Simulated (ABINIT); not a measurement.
# MgTe (Fm-3m): a self-consistent loop beyond G0W0, cycle by cycle, part 3 of 3

Wanted: G0W0 and self-consistent gaps of MgTe (Fm-3m), with the cost of the cycles.

ABINIT 10.8.3; LDA and many-body steps on it, plane waves. Known limits of the many-body steps: not at the basis limit; no spin-orbit coupling; coarse k mesh.

So far. Step 10 (evGW, cycle 1): Against G0W0 in ABINIT (4×4×4 mesh, 80 bands, screening to 130.6 eV, Godby-Needs plasmon pole), the gap moves by +0.243 eV. Step 13 (evGW, cycle 2): Against the cycle before, the gap moves by +0.012 eV.

## Step 15: Screening, 4×4×4 mesh, 80 bands, screening to 130.6 eV

This step: RPA screening on LDA from quasiparticle energies, plane waves, norm-conserving pseudopotentials.

Contents of run.abi:

```
acell 3*1.0 Angstrom
rprim 
  -0.000000000000 2.972395220000 2.972395220000
  2.972395220000 0.000000000000 2.972395220000
  2.972395220000 2.972395220000 0.000000000000
ntypat 2
znucl 12 52
natom 2
typat 1 2
xred 
  0.000000000000 0.000000000000 0.000000000000
  0.500000000000 0.500000000000 0.500000000000
pp_dirpath "pseudos"
pseudos "Mg.upf, Te.upf"
ecut 39
ngkpt 4 4 4
nshiftk 1
shiftk 0 0 0
kptopt 1
chksymbreak 0
istwfk *1
occopt 1
irdwfk 1
optdriver 3
nband 80
ecuteps 4.8
inclvkb 2
awtr 1
symchi 1
irdqps 1
gwcalctyp 10
nqptdm 7
qptdm 
  0.2500000000 0.0000000000 0.0000000000
  0.5000000000 0.0000000000 0.0000000000
  0.2500000000 0.2500000000 0.0000000000
  0.5000000000 0.2500000000 0.0000000000
  -0.2500000000 0.2500000000 0.0000000000
  0.5000000000 0.5000000000 0.0000000000
  -0.2500000000 0.5000000000 0.2500000000
indata_prefix "in"
outdata_prefix "out"
tmpdata_prefix "tmp"
```

Contents of mrgscr.stdin:

```
2
merged
q0_SCR
out_SCR
1
```

Command:

```console
> OMP_NUM_THREADS=1 mpirun -n 8 abinit run.abi > log; mrgscr < mrgscr.stdin
```

Numbers of over 12 decimals in the logs are rounded to 6 here.

Output:

```text
.Version 10.8.3 of ABINIT. v10.8.2 released Aug 2026.

 Symmetries : space group Fm -3 m (#225); Bravais cF (face-center cubic)
[... echo of the input left out ...]
== DATASET  1 ==================================================================
-   mpi_nproc: 8, omp_nthreads: 1 (-1 if OMP is not activated)

--- !DatasetInfo
iteration_state: {dtset: 1, }
dimensions: {natom: 2, nkpt: 8, mband: 80, nsppol: 1, nspinor: 1, nspden: 1, mpw: 4156, }
cutoff_energies: {ecut:  39.0, pawecutdg:  -1.0, }
[...]
q-point number  1        q = ( 0.250000, 0.000000, 0.000000) [r.l.u.]
--------------------------------------------------------------------------------
[... chi0 elements left out ...]
  Average fulfillment of the sum rule on Im[epsilon] for q-point    2 :     57.81  [%]

--------------------------------------------------------------------------------
  q-point number  2        q = ( 0.500000, 0.000000, 0.000000) [r.l.u.]
--------------------------------------------------------------------------------
[... chi0 elements left out ...]
  Average fulfillment of the sum rule on Im[epsilon] for q-point    3 :     52.09  [%]

 [... 5 further q-points ...]
```

Elapsed: 13 s, on 8 MPI ranks of Arm Neoverse V1, shared host; peak memory 1.4 GiB; 1.8 min of CPU time.

Numbers from this step:

- plasma frequency: 29.88 eV
- plane waves in the screening matrix: 169

This screening reads the quasiparticle levels of the cycle before.

## Step 16: evGW, cycle 3

This step: evGW on LDA, plane waves, norm-conserving pseudopotentials.

Edit run.abi of step 15 so:

```diff
@@ -23,12 +23,10 @@
 irdwfk 1
-optdriver 3
+optdriver 4
 nband 80
-ecuteps 4.8
-inclvkb 2
-awtr 1
-symchi 1
-irdqps 1
 gwcalctyp 10
-nqptdm 7
-qptdm 
+ecutsigx 39
+symsigma 1
+nkptgw 8
+kptgw 
+  0.0000000000 0.0000000000 0.0000000000
   0.2500000000 0.0000000000 0.0000000000
@@ -40,2 +38,15 @@
   -0.2500000000 0.5000000000 0.2500000000
+bdgw 
+  15 27
+  15 27
+  15 27
+  15 27
+  15 27
+  15 27
+  15 27
+  15 27
+ecuteps 4.8
+irdscr 1
+ppmodel 1
+irdqps 1
 indata_prefix "in"
```

Command:

```console
> OMP_NUM_THREADS=1 mpirun -n 8 abinit run.abi > log
```

Output:

```text
.Version 10.8.3 of ABINIT. v10.8.2 released Aug 2026.

 Symmetries : space group Fm -3 m (#225); Bravais cF (face-center cubic)
[... echo of the input left out ...]
== DATASET  1 ==================================================================
-   mpi_nproc: 8, omp_nthreads: 1 (-1 if OMP is not activated)

--- !DatasetInfo
iteration_state: {dtset: 1, }
dimensions: {natom: 2, nkpt: 8, mband: 80, nsppol: 1, nspinor: 1, nspden: 1, mpw: 4156, }
cutoff_energies: {ecut:  39.0, pawecutdg:  -1.0, }
[...]
.  kptgw no:  6; Maximum DeltaE = (   0.002   0.001) for band index: 11
.  kptgw no:  7; Maximum DeltaE = (   0.003   0.005) for band index: 13
.  kptgw no:  8; Maximum DeltaE = (   0.002   0.005) for band index: 12

== END DATASET(S) ==============================================================
================================================================================

 -outvars: echo values of variables after computation  --------
           etotal      0.0000000000E+00
            nband          80
             nkpt           8
          spgroup         225
 [... the other variables as echoed above ...]

 Calculation completed.
```

Elapsed: 45 s, on 8 MPI ranks; peak memory 2.6 GiB.

This step gave:

* quasiparticle gap on the mesh: 1.334 eV
* gap of the density functional on the mesh: 0.3557 eV
* k of the valence top: 0, 0, 0
* k of the conduction bottom: 0.5, 0.5, 0
* least direct quasiparticle gap on the computed points: 3.372 eV

Against the cycle before, the gap moves by +0.001 eV.

## Step 17: Side by side

Times are wall times on 8 MPI ranks of Arm Neoverse V1, shared host, good to a factor of about two. A run's time includes the screening step that it read.

| run | mesh | bands | screening cutoff (eV) | DFT gap (eV) | gap on the mesh (eV) | direct (eV) | ε∞ used | time |
| --- | --- | --- | --- | --- | --- | --- | --- | --- |
| G0W0 | 4×4×4 | 80 | 130.6 | 0.356 | 1.078 | 3.068 | 13.56 | 19 s |
| evGW0, cycle 1 | 4×4×4 | 80 | 130.6 | 0.356 | 1.259 | 3.304 | 13.56 | 59 s |
| evGW0, cycle 2 | 4×4×4 | 80 | 130.6 | 0.356 | 1.166 | 3.176 | 13.56 | 59 s |
| evGW0, cycle 3 | 4×4×4 | 80 | 130.6 | 0.356 | 1.176 | 3.191 | 13.56 | 59 s |
| evGW, cycle 1 | 4×4×4 | 80 | 130.6 | 0.356 | 1.321 | 3.357 | 10.74 | 63 s |
| evGW, cycle 2 | 4×4×4 | 80 | 130.6 | 0.356 | 1.333 | 3.371 | 10.40 | 62 s |
| evGW, cycle 3 | 4×4×4 | 80 | 130.6 | 0.356 | 1.334 | 3.372 | 10.37 | 63 s |

## Step 18: Summary of results

```yaml
g0w0: 1.078 eV
evgw0_cycle_1: 1.259 eV
evgw0_cycle_2: 1.166 eV
evgw0_cycle_3: 1.176 eV
evgw_cycle_1: 1.321 eV
evgw_cycle_2: 1.333 eV
evgw_cycle_3: 1.334 eV
known_limits: not at the basis limit; no spin-orbit coupling; coarse k mesh
```

What this shows: Only the bands that the input lists are updated; the others, empty or deep, keep the functional's energies or take a rigid shift. The evGW loop starts from the last levels of evGW0, so its cycles and time come on top of those. evGW0 ends at 1.18 eV, +0.10 eV from G0W0, after 3 cycles that took 2.2 min beside the first screening; the last moved the gap by 0.010 eV. evGW ends at 1.33 eV, +0.26 eV from G0W0, after 3 cycles that took 3.1 min beside the first screening; the last moved the gap by 0.001 eV. The first cycle of evGW0 takes the full correction, without the factor Z, so it overshoots the one-shot value. Bands and cutoff are finite, so the gap is not at the basis limit. The miss can reach some tenths of an eV and take either sign; the mesh is an error of its own. The 4×4×4 mesh is coarse for this cell, which bears on the long-range parts of exchange and screening. In the updated screening the q = 0 part is built from Kohn-Sham bands under a rigid shift, the other q from the quasiparticle levels. The many-body steps are scalar-relativistic: spin-orbit coupling is not in them.

[Paths, hosts, dates, memory and timing lines, banners, echoed tables and standing remarks are left out of the program output.]

[Logs are printed without paths, hosts, clocks, repeated set-up lines and the standing remarks that a program may print on its own settings, such as how far it seeks lower states.]

[Runs of the session that timed out or met a known fault of the program may be left out.]

[Hosts, paths, dates, database ids (printed as entryN), source tags and the programs' standing remarks are cut or masked in the printed files.]

[G0W0 gaps are taken among the corrected bands and points alone; a level outside them can change the order at an edge.]

[Where the unnamed code stands beside ABINIT at settings called matched, ABINIT's density can come from a denser mesh and the files from another edition; pairs whose starting gaps differed by over 0.03 eV were left out, so agreement reads better than it is.]
